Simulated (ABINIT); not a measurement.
Two runs on WS2 (Tungstenite).

```cif
data_structure
_symmetry_space_group_name_H-M 'P 1'
_symmetry_Int_Tables_number 1
_cell_length_a 3.1532
_cell_length_b 3.1532
_cell_length_c 12.3230
_cell_angle_alpha 90.000
_cell_angle_beta 90.000
_cell_angle_gamma 120.000
_cell_volume 106.11
loop_
_atom_site_label
_atom_site_type_symbol
_atom_site_fract_x
_atom_site_fract_y
_atom_site_fract_z
_atom_site_occupancy
W1 W 0.33333 0.66667 0.25000 1
W2 W 0.66667 0.33333 0.75000 1
S3 S 0.33333 0.66667 0.62250 1
S4 S 0.66667 0.33333 0.12250 1
S5 S 0.33333 0.66667 0.87750 1
S6 S 0.66667 0.33333 0.37750 1
```

The cell and positions come from the Crystallography Open Database and are kept as given unless a step says otherwise. Spin-orbit coupling is left out unless a run names it.

The first (ABINIT, G0W0 on PBEsol, norm-conserving files, 3×3×1 mesh, 346 bands, screening to 179.6 eV, Godby-Needs plasmon pole) moved the gap on the mesh from 1.28 eV to 1.98 eV.

Q: What gap does the second give (ABINIT, evGW0 on PBEsol, norm-conserving files, 3×3×1 mesh, 346 bands, screening to 179.6 eV, Godby-Needs plasmon pole, carried to self-consistency)?

2.06 eV, that is +0.08 eV from the first. Updating the levels in G widens the gap a little.

A denser mesh or path gives a starting gap of 0.93 eV: the GW mesh misses a band edge, so its gaps are not the fundamental one.

The 3×3×1 mesh is coarse for this cell, which bears on the long-range parts of exchange and screening.

Measured cost of this study's runs, whether or not they are used above (ABINIT, PBEsol, WS2, 6 atoms, cutoff 31 Ha), on shared hosts:

| run | k-mesh | bands | screening cutoff | frequencies | hardware | runs | wall time |
| --- | --- | --- | --- | --- | --- | --- | --- |
| SCF | 6×6×2 | – | – | – | 4 MPI ranks of Arm Neoverse V1 | 1 | 42 s |
| states at fixed density | 3×3×1 | 380 | – | – | 3 MPI ranks of Arm Neoverse V1 | 1 | 2.9 min |
| screening | 3×3×1 | 346 | 6.6 Ha | plasmon pole | 4 MPI ranks of Arm Neoverse V1 | 1 | 87 s |
| G0W0 self-energy | 3×3×1 | 346 | 6.6 Ha | plasmon pole | 4 MPI ranks of Arm Neoverse V1 | 1 | 42 s |
| evGW0 self-energy, one cycle | 3×3×1 | 346 | 6.6 Ha | plasmon pole | 4 MPI ranks of Arm Neoverse V1 | 4 | 5.8 to 5.9 min each |

Each time is that of one step. Some steps read the files of earlier runs, which need not all be listed here.

[Paths, hosts, dates, memory and timing lines, banners, echoed tables and standing remarks are left out of the program output.]

[Logs are printed without paths, hosts, clocks, repeated set-up lines and the standing remarks that a program may print on its own settings, such as how far it seeks lower states.]

[Runs of the session that timed out or met a known fault of the program may be left out.]

[Hosts, paths, dates, database ids (printed as entryN), source tags and the programs' standing remarks are cut or masked in the printed files.]

[G0W0 gaps are taken among the corrected bands and points alone; a level outside them can change the order at an edge.]

[Where the unnamed code stands beside ABINIT at settings called matched, ABINIT's density can come from a denser mesh and the files from another edition; pairs whose starting gaps differed by over 0.03 eV were left out, so agreement reads better than it is.]
